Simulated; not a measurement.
# C_Si in SiC (F-43m), charge +2, part 2 of 2

Wanted: the geometry of C_Si at charge +2 in SiC (F-43m), and the states that it brings. We take a cell of 54 host atoms with 1 Si taken out and 1 C put in.

Plane-wave PAW DFT, r2SCAN; relaxation and single points of a defect supercell at fixed charge in a uniform background.

So far. Step 2 (Geometry, r2SCAN): Among the atoms that came to bonding distance: C18–C35 1.69 Å (from 1.89); C30–C35 1.69 Å (from 1.89); C34–C35 1.69 Å (from 1.89).

**3. Single point**

Level of this step: plane-wave PAW DFT, r2SCAN; single point of a charged defect supercell on the structure relaxed with r2SCAN.

This run also reports how far each state near the gap is spread, and the spin density at the nuclei.

Input file qp2_M2.point/input.yaml:

```yaml
crystal:
  checkpoint: "../qp2_M2.relax.run"
  host: checkpoint
total_charge: 2
basis:
  ecutwfc: 500
  xc_grid: 2
hamiltonian:
  xc: r2scan
kpoints:
  mp_grid: { grid: [2, 2, 2], shift: [0.5, 0.5, 0.5] }
magnetization:
  spin_polarized: true
  initial_magnetization: 2
  spin_locking: { lock_magnetization: hard }
scf:
  occupations: { method: fixed }
  max_iter: 60
output:
  forces: true
  eigenvalues: true
  charged_corrections:
    epsilon: 7.01
    static_epsilon: 10.34
    defect_position: [0.333333, 0.666667, 0.666667]
  eigenstates: { localisation: true }
  populations: true
  efg: {}
  band_densities: [{ bands: [v1, v1] }, { bands: [c1, c1] }]
  write_density: true
  write_potential: true
  volumetric_format: npy
checkpoint:
  read: "../qp2_M2.relax.run"
  write: "../qp2_M2.point.run"
  compress: false
  write_wavefunctions: false
  write_every: 100000
```

On the command line:

```sh
$ dft run input.yaml --threads 4 --pin off --max-ram 7536MiB --backend cpu --events-out ev --progress --plain --runs-dir out
```

Numbers of over 12 decimals in the logs are rounded to 6 here.

What it wrote:

```text
[...]
crystal.checkpoint: the structure is that of <dir>, a `relax` run, at its step 5: its result, under r2scan at a charge of 2 e; 54 atoms read, 0 with a starting moment; crystal.structure_sha256 for this input is
[...]
Crystal: 54 atoms, lattice volume = 558.130 Å³
Basis set: ecut = 500 eV, 14163 PW (Γ), exchange–correlation on 144×144×144 points (8 copies of the dense FFT grid, shifted against one another)
Bands: 162, of which v1, the nominal top of the filled ones, is band 107 counted from 1 (106 counted from 0)
Symmetry: 1 space group operations
[...]
k-points: 4 of 8 (time reversal used)
[...]
Stability of the state it starts from, as read at its close in the collinear treatment: not read, because the mixer in use, unlike msr1, does not test its closes by its own steps (another_mixer); its run was given moments
Starting moments: Σ|m| = 2 μB on 54 of 54 sites; this step starts from the density that it was given
[...]
SCF iter   1: F=—  HF=-23692.544860 eV  |F-HF|=—  |Δ(HF+E_count)|=         —  Δρ=1.27e-6 (↑1.25e-6 ↓1.27e-6)  dr2=2.25e-8  dr2_τ=1.02e-10  dr2_m=1.47e-11  M=2.000 μB ∫|m|=2.233 μB  β_m=1.20  ethr=3.33e-11  ⟨swp⟩=3.0  Hψ=3039  notcnv=0
[...]
SCF iter   2: F=-23692.544860 eV  HF=-23692.544860 eV  |F-HF|=5.19e-9  |Δ(HF+E_count)|=   3.87e-9  Δρ=9.55e-7 (↑9.51e-7 ↓9.55e-7)  dr2=1.27e-8  dr2_τ=5.78e-11  dr2_m=2.28e-12  M=2.000 μB ∫|m|=2.233 μB  ethr=1.05e-11  ⟨swp⟩=6.5  Hψ=5493  notcnv=0
SCF 1 converged in 2 iterations: F = -23692.544860 eV  dr2 = 1.27e-8
[...]
this state was not tested for a lower state beside it, because the mixer in use, unlike msr1, does not test its closes by its own steps (another_mixer; see scf.mixing.algorithm and scf.lower_state_search)
SCF converged after 2 iterations
Magnetization: 2.0000 μB (108.0000 up, 106.0000 down)
Absolute magnetization: 2.2350 μB (∫|ρ↑−ρ↓|, with the PAW one-centre terms)
[...]
Per-site moments (μB) at R_I (Å): [(0.00207521, 0.777387), (0.040881, 0.777183), (0.00224228, 0.777183), [... 51 left out ...]
Free energy (F): -23692.544860 eV
[...]
Internal energy: -23692.544860 eV  (E = F + TS)
E sigma→0 (E₀):  -23692.544860 eV
Fermi energy:    8.979792 (↑ 9.083938, ↓ 8.674566) eV
[...]
--- Forces (eV/Å), atoms counted from 1 ---
  atom   1  Si     0.00075834    -0.00008004     0.00109989
  atom   2  C     -0.00027382    -0.00026323    -0.00031354
  [... 15 atoms left out ...]
  atom  18  C      0.00504757     0.00264607     0.00006241
  [... 2 atoms left out ...]
  atom  21  Si    -0.00035573    -0.00033831     0.00193067
  [... 1 atom left out ...]
  atom  23  Si    -0.00191840     0.00036010    -0.00278743
  [... 6 atoms left out ...]
  atom  30  C      0.00576151     0.00207482    -0.00017652
  atom  31  Si    -0.00063127    -0.00063875     0.00045009
  [... 2 atoms left out ...]
  atom  34  C      0.00224798     0.00002884     0.00323971
  atom  35  C     -0.01525717    -0.00957143    -0.00405443
  atom  36  C      0.00456666     0.00554120     0.00520208
  [... 14 atoms left out ...]
  atom  51  Si    -0.00094084     0.00005947     0.00175551
  [... 1 atom left out ...]
  atom  53  Si    -0.00025044    -0.00186820    -0.00277076
  [... 1 atom left out ...]
  max |Σ_I F_I| component: 5.47e-3 eV/Å
--- PAW observables at the nuclei: V_zz in 10²¹ V/m², potentials from the cell's mean, atoms counted from 1 ---
  [... 34 lines on atoms farther from the defect left out ...]
  atom  18  C  V_zz =    +2.172428   η = 0.0743   by run symmetry: allowed
            electrostatic potential = -417.151866 V   contact ρ = 864.839217 e/Å³   contact ρ_s (e/Å³): all electrons +0.088676, valence +0.163115
  [... 4 lines on atoms farther from the defect left out ...]
  atom  21  Si V_zz =    +0.786078   η = 0.8994   by run symmetry: allowed
[...]
atom  23  Si V_zz =    +0.783034   η = 0.9686   by run symmetry: allowed
[...]
atom  30  C  V_zz =    +2.175364   η = 0.0744   by run symmetry: allowed
[...]
atom  31  Si V_zz =    +0.784111   η = 0.9628   by run symmetry: allowed
[...]
atom  34  C  V_zz =    +2.175082   η = 0.0744   by run symmetry: allowed
[...]
atom  35  C  V_zz =    +0.065021   η = 0.0798   by run symmetry: allowed
[...]
atom  36  C  V_zz =    +2.301543   η = 0.0002   by run symmetry: allowed
[...]
atom  51  Si V_zz =    +0.786657   η = 0.8968   by run symmetry: allowed
[...]
atom  53  Si V_zz =    +0.783111   η = 0.9670   by run symmetry: allowed
[...]
--- Charged-cell corrections in eV (Makov–Payne, q = +2.000 e, ε = 7.010 of the electrons, 10.340 with the ions) ---
[...]
E_corr1          = +1.441202  (monopole, q²α_M/2εL)
  F Makov-Payne    = n/a  (the rows are of the electrons' constant alone; dft place-levels tells what screens the charge)
[...]
--- Band table (eV; the first three rows and the last of 8) ---
[...]
[... further k-points left out ...]
--- Löwdin populations: 54 sites ---
  site symbol       q [e]    m [muB]
     0     Si      2.8691    -0.0081
     1      C      4.9818     0.0653
  [... 15 atoms left out ...]
    17      C      4.6716     0.1000
  [... 2 atoms left out ...]
    20     Si      2.9002    -0.0090
  [... 1 atom left out ...]
    22     Si      2.9003    -0.0097
  [... 6 atoms left out ...]
    29      C      4.6717     0.0999
    30     Si      2.9003    -0.0097
  [... 2 atoms left out ...]
    33      C      4.6717     0.1000
    34      C      3.8758    -0.0098
    35      C      4.6745     0.0978
  [... 14 atoms left out ...]
    50     Si      2.9002    -0.0090
  [... 1 atom left out ...]
    52     Si      2.9004    -0.0097
  [... 1 atom left out ...]
  spilling = 0.009616 (of n_electrons = 214.000000)
--- Band densities, each state counted as filled ---
  window                                       electrons  max residual (eV)  cut levels
  bands: [v1, v1]                    1.000000 + 1.000000             6.6e-6           2
  bands: [c1, c1]                    1.000000 + 1.000000             6.6e-6           2
```

The job ended after 57 s (4 threads of Arm Neoverse V1, shared host; peak memory 2.7 GiB).

States next to the filling edge at the first k-point, on the run's own zero (eigenstates.tsv). The participation number counts the atoms that a state is spread over, of 54; bands count from 0.

```
spin  band  energy (eV)  occupation  participation  largest share on  share
down   100        8.435        1.00           34.6               C40   0.06
down   101        8.435        1.00           34.6               C44   0.08
down   102        8.467        1.00           36.9               C34   0.04
down   103        8.578        1.00           39.6               C18   0.04
down   104        8.674        1.00           39.5               C36   0.05
down   105        8.675        1.00           39.5               C36   0.05
down   106        9.213        0.00           40.1               C36   0.04
down   107        9.214        0.00           40.1               C36   0.04
down   108       12.102        0.00           49.1               C35   0.03
down   109       12.157        0.00           49.7              Si51   0.03
down   110       12.158        0.00           49.7              Si17   0.03
  up   102        8.349        1.00           37.2               C34   0.04
  up   103        8.446        1.00           40.9               C18   0.04
  up   104        8.554        1.00           39.8               C36   0.05
  up   105        8.555        1.00           39.8               C36   0.05
  up   106        9.084        1.00           40.3               C36   0.04
  up   107        9.084        1.00           40.3               C36   0.04
  up   108       12.080        0.00           48.8               C35   0.03
  up   109       12.136        0.00           49.7              Si51   0.03
  up   110       12.137        0.00           49.7              Si17   0.03
  up   111       12.370        0.00           36.4               C35   0.08
  up   112       12.898        0.00           50.8              Si51   0.03
```

Under r2SCAN at the first k-point of a 2×2×2 shifted mesh, the highest filled state is spin up, spread over 40 of 54 atoms, and the lowest empty one, 0.13 eV above it, is spin down, spread over 40 of 54 atoms.

Valence electrons by atom (Löwdin), nearest atoms first, with the excess over far atoms of the same element, which can also hold differences between inequivalent host sites (the log counts sites from 0):

```
atom  distance from the centre (Å)  electrons  excess
 C35                          0.01      3.876  -1.095
 C36                          1.68      4.674  -0.297
 C34                          1.69      4.672  -0.299
 C30                          1.70      4.672  -0.299
 C18                          1.70      4.672  -0.300
Si53                          3.04      2.900   0.028
Si23                          3.04      2.900   0.028
Si51                          3.04      2.900   0.028
```

The largest moments in the atoms' spheres: C16 0.06, C12 0.06, C28 0.06, C8 0.05, C4 0.05, C46 0.05 μB.

Contact couplings A = (2/3) μ0 ge μB gN μN ρs / (2S h), for each element's most abundant magnetic isotope:

```
atom  isotope  distance from the centre (Å)  contact spin density (e/Å³)  A (MHz)
Si33     29Si                          3.05                       -0.159     10.5
Si17     29Si                          3.06                       -0.159     10.5
Si29     29Si                          3.06                       -0.159     10.5
Si31     29Si                          3.04                       -0.157     10.3
Si23     29Si                          3.04                       -0.157     10.3
Si53     29Si                          3.04                       -0.157     10.3
Si21     29Si                          3.04                       -0.157     10.3
Si13     29Si                          3.05                       -0.157     10.3
Si51     29Si                          3.04                       -0.157     10.3
Si25     29Si                          3.05                       -0.157     10.3
```

Spin density in the ac plane at fractional y = 0.667, through the centre, with atoms of Si and C within 0.45 Å of it.

Values in units of 1e-2 e/Å³, 13 rows by 16 columns, each cell a mean:
```
 0.1  0.0  0.0  0.0 -0.1  0.1  0.0  0.0  0.0 -0.1  0.0  0.1  0.0  0.0  0.0 -0.1
 0.4  1.0  0.4  0.0  0.0  0.6  0.9  0.3  0.0  0.0  0.1  0.5  0.4  0.1  0.0  0.0
 0.6  2.0  1.9  0.5 -0.1  0.7  2.1  1.7  0.5  0.0  0.1  0.8  1.2  0.6  0.1  0.0
 0.4  1.5  2.1  1.0  0.0  0.2  1.3  1.9  1.2  0.3  0.0  0.4  1.0  0.9  0.4  0.0
 0.1  0.2  0.4  0.3 -0.1 -0.1 -0.1  0.2  0.4  0.1  0.0  0.0  0.1  0.2  0.1  0.0
 0.4  0.4  0.0  0.0  0.0  0.3  0.6  0.2  0.0 -0.1  0.1  0.5  0.2  0.0  0.0  0.0
 0.7  1.2  0.8  0.1  0.0  0.9  2.1  1.8  0.6  0.0  0.2  0.9  1.1  0.5  0.0  0.1
 0.7  1.4  1.2  0.6  0.0  0.5  1.6  1.9  1.2  0.3  0.1  0.8  1.2  1.1  0.5  0.0
 0.1  0.4  0.4  0.3  0.1  0.1  0.2  0.3  0.3  0.1  0.0  0.2  0.3  0.4  0.3  0.1
 0.3  0.2  0.0  0.0 -0.1  0.1  0.2  0.0  0.0 -0.1  0.0  0.2  0.0  0.0  0.0 -0.1
 0.6  1.0  0.5  0.0  0.0  0.4  0.9  0.5  0.1  0.0  0.1  0.6  0.8  0.2  0.0  0.1
 0.6  1.3  1.2  0.5  0.0  0.3  1.1  1.2  0.6  0.1  0.1  0.7  1.3  0.9  0.2  0.0
 0.2  0.6  0.8  0.5  0.1  0.1  0.4  0.6  0.5  0.2  0.0  0.3  0.5  0.6  0.3  0.0
```
Columns run along a (9.2 Å), rows up along c (9.2 Å). Atoms in or near the plane, at fractional coordinates: Si at (0.00, 0.00), Si at (0.00, 0.33), Si at (0.00, 0.67), Si at (0.33, 0.00), Si at (0.33, 0.34), C at (0.33, 0.67), Si at (0.67, 0.00), Si at (0.66, 0.34), Si at (0.66, 0.67).

Valence density in the ac plane at fractional y = 0.667, through the centre, with atoms of Si and C within 0.45 Å of it. It is the smooth field of the valence electrons, not physical close to the nuclei.

Ten even steps from '_' (0.1 e/Å³) to '@' (1.5 e/Å³), each cell a mean:
```
____............____......__......____......__....__
..::::..______....::::..________..::::::..________..
::----::________..----::..________::----::..________
..--====..______..--++==::________..--====::________
..--++**==::......--++**==::..__..::--++++==::..__..
::--++****==----====++****==::....::--++**++==::....
..--==++++++**%%%%##**++++==--::__..--========--::__
__..::--::--==%%@@@@##--::::--::____..::::::::::::__
____..........==%%@@##--..........____......__....__
::::::..______..==##**--..______....::::..________..
::----::________::==++--..________::----::________..
::====--..______..--++++--..______::--====::______..
::==++++--::......--++**++--......::--++++==::..__..
::==++**++--::..::--++****==--::..::--++**++==::....
..--========--..__::--==------::__..--========--::__
__..::::::::::..____..::....::::____..::::::::::..__
____............____....______....____......__....__
::::....______....::::..________..::::::..________..
::----..________..----::..________::----::________..
::====--..______..::====::..______..--==--::______..
::==++++--....__..::++++==::..__..::--++++==::..__..
::==++**++--::....--==++++==--::..::--++**++==::....
..--========--....::--========::__..--========--::__
__..::::::::::..____::::::::::::____..::::::::::::__
```
Columns run along a (9.2 Å), rows up along c (9.2 Å). Atoms in or near the plane, at fractional coordinates: Si at (0.00, 0.00), Si at (0.00, 0.33), Si at (0.00, 0.67), Si at (0.33, 0.00), Si at (0.33, 0.34), C at (0.33, 0.67), Si at (0.67, 0.00), Si at (0.66, 0.34), Si at (0.66, 0.67).

Electrostatic potential energy in the ac plane at fractional y = 0.667, through the centre, with atoms of Si and C within 0.45 Å of it. With pseudopotentials it is smooth inside the atoms' cores, unlike the true potential.

Ten even steps from '_' (-53 eV) to '@' (11 eV), each cell a mean:
```
__..==%%@@@@%%==..__::##@@@@@@##--____--##@@@@@@**::
==--++%%@@@@@@%%++--==##@@@@@@@@##++--++##@@@@@@@@##
%%##%%@@@@@@@@@@@@%%##%%@@@@@@@@@@%%%%%%%%@@@@@@@@@@
@@@@%%@@@@@@@@@@@@@@%%@@@@@@@@@@@@@@@@%%@@@@@@@@@@@@
@@@@####%%@@@@@@@@@@####%%@@@@%%@@@@@@%%##@@@@@@%%@@
##%%%%****%%@@%%%%%%##++##@@%%****##%%%%##%%@@%%****
::**%%%%##%%%%==::++%%##%%%%%%==..::++%%%%%%@@##--..
__::**@@@@@@%%--____**@@@@@@%%==____..**@@@@@@%%==__
__..==%%@@@@@@##::__==%%@@@@@@##--____==%%@@@@@@**::
==--++%%@@@@@@@@##++**@@@@@@@@@@##==--++%%@@@@@@@@##
%%##%%@@@@@@@@@@@@@@%%@@@@@@@@@@@@%%##%%%%@@@@@@@@@@
@@@@%%@@@@@@@@@@@@@@####@@@@@@@@@@@@@@%%@@@@@@@@@@@@
@@%%##%%@@@@%%%%@@@@##++##@@@@%%%%@@@@%%##@@@@@@%%@@
##%%####%%%%##++**##%%####%%%%**++**%%%%##%%@@%%****
--**%%%%%%%%++::..--##@@@@@@%%==..::++%%%%%%%%##--..
__::##@@@@@@**::____==%%@@@@%%++____..++%%@@@@##--__
__..++%%@@@@%%++..__::**@@@@@@##--__..==%%@@@@@@**::
==--**%%@@@@@@%%**====##@@@@@@@@##++==++%%@@@@@@@@**
%%%%%%@@@@@@@@@@@@%%%%%%@@@@@@@@@@@@%%%%@@@@@@@@@@@@
@@@@%%@@@@@@@@@@@@@@%%@@@@@@@@@@@@@@@@%%@@@@@@@@@@@@
@@%%##%%@@@@@@@@@@@@%%##%%@@@@@@@@@@@@%%##@@@@@@@@@@
##%%####%%%%##**##%%%%####%%%%****##%%%%##%%@@%%****
--**%%%%%%%%++::..==##%%%%@@%%==..::++%%%%%%@@##--..
__::**@@@@@@**..____==%%@@@@%%++____..++%%@@@@%%==__
```
Columns run along a (9.2 Å; values clipped at the 3rd and 97th percentile), rows up along c (9.2 Å). Atoms in or near the plane, at fractional coordinates: Si at (0.00, 0.00), Si at (0.00, 0.33), Si at (0.00, 0.67), Si at (0.33, 0.00), Si at (0.33, 0.34), C at (0.33, 0.67), Si at (0.67, 0.00), Si at (0.66, 0.34), Si at (0.66, 0.67).

From the caveats of place-levels on the r2SCAN run of this state at a 2×2×2 shifted mesh, each cut to its opening words:

- charge +2 (2 μB): it parts from the run at its places by a charge that spreads by about 2.8 Å along one vector (1.3 Å or more is wide), by its potential at epsilon 7.01, taken [...]
- charge +2 (2 μB): its alignment with the host at atomic sites is doubtful: the mean over the far sites moves by -0.1093 eV from their farther parts to their nearer, more than [...]
- charge +2 (2 μB): its moments are held at its close (magnetization.spin_locking), by a field of 0.036 eV a Bohr magneton, and its energy and levels are of the state that this [...]
- charge +2 (2 μB): flagged: stability check not made

**4. Summary of results**

- charge: +2
- total moment: 2.00 μB, locked in the input
- energy over the lowest state of this charge, uncorrected: 0.13 eV
- energy gained in the first finished relaxation of this state as set up: 2.44 eV, from the randomly displaced start
- largest displacement from the ideal sites: 0.20 Å
- neighbours of C35: C 1.69, C 1.69, C 1.69, C 1.69, Si 3.05, Si 3.05, Si 3.05, Si 3.05, Si 3.05, Si 3.05, Si 3.05, Si 3.05, Si 3.05, Si 3.05 Å
- move of C35 off its site: 0.00 Å
- highest filled state at the first k-point: spin up, spread over 40 of 54 atoms
- lowest empty state at the first k-point: 0.13 eV above it, spin down, spread over 40 of 54 atoms
- largest moment in an atom's sphere: 0.06 μB on C16; 16 others come within a tenth of that

**Reading.** At charge +2 the cell relaxes by 2.44 eV from its start (a figure that depends in part on that start) in its first finished relaxation; after the last one (r2SCAN) atoms stand up to 0.20 Å from the ideal sites; at the first k-point the highest filled state is spread over 40 of 54 atoms and the lowest empty one lies 0.13 eV above it. place-levels (r2SCAN) holds charge +2 at 0 μB (lowest) and 2 μB (0.14 eV over the lowest), and puts (+2/+1) at 0.00 eV (with band filling) (no change of the lowest state) above the valence top, with a gap of 1.71 eV. Another run of this charge, with another spin or start, lies 0.13 eV lower under r2SCAN at a 2×2×2 shifted mesh, a margin that sampling or further relaxation can turn. The energy fell by 2.437 eV from the randomly displaced start; against the sites as typed, C34 ends farthest off, by 0.20 Å, once the mean shift is taken out. Under r2SCAN the spin or a carrier reads as spread out; as far as it is, those hyperfine couplings shrink as the cell grows and aren't those of a centre alone. What this leaves open: r2SCAN makes the gap too small and tends to spread out bound carriers.

[Logs are printed without paths, hosts, clocks, repeated set-up lines and the standing remarks that a program may print on its own settings, such as how far it seeks lower states.]

[Hosts, paths, dates, database ids (printed as entryN), source tags and the programs' standing remarks are cut or masked in the printed files.]

[A defect's name tells the site on which it was built; relaxed atoms can leave that site.]

[For some hosts the program warned that the k-mesh of the response run may be too coarse for force constants and the static dielectric constant; such warnings are not shown here.]
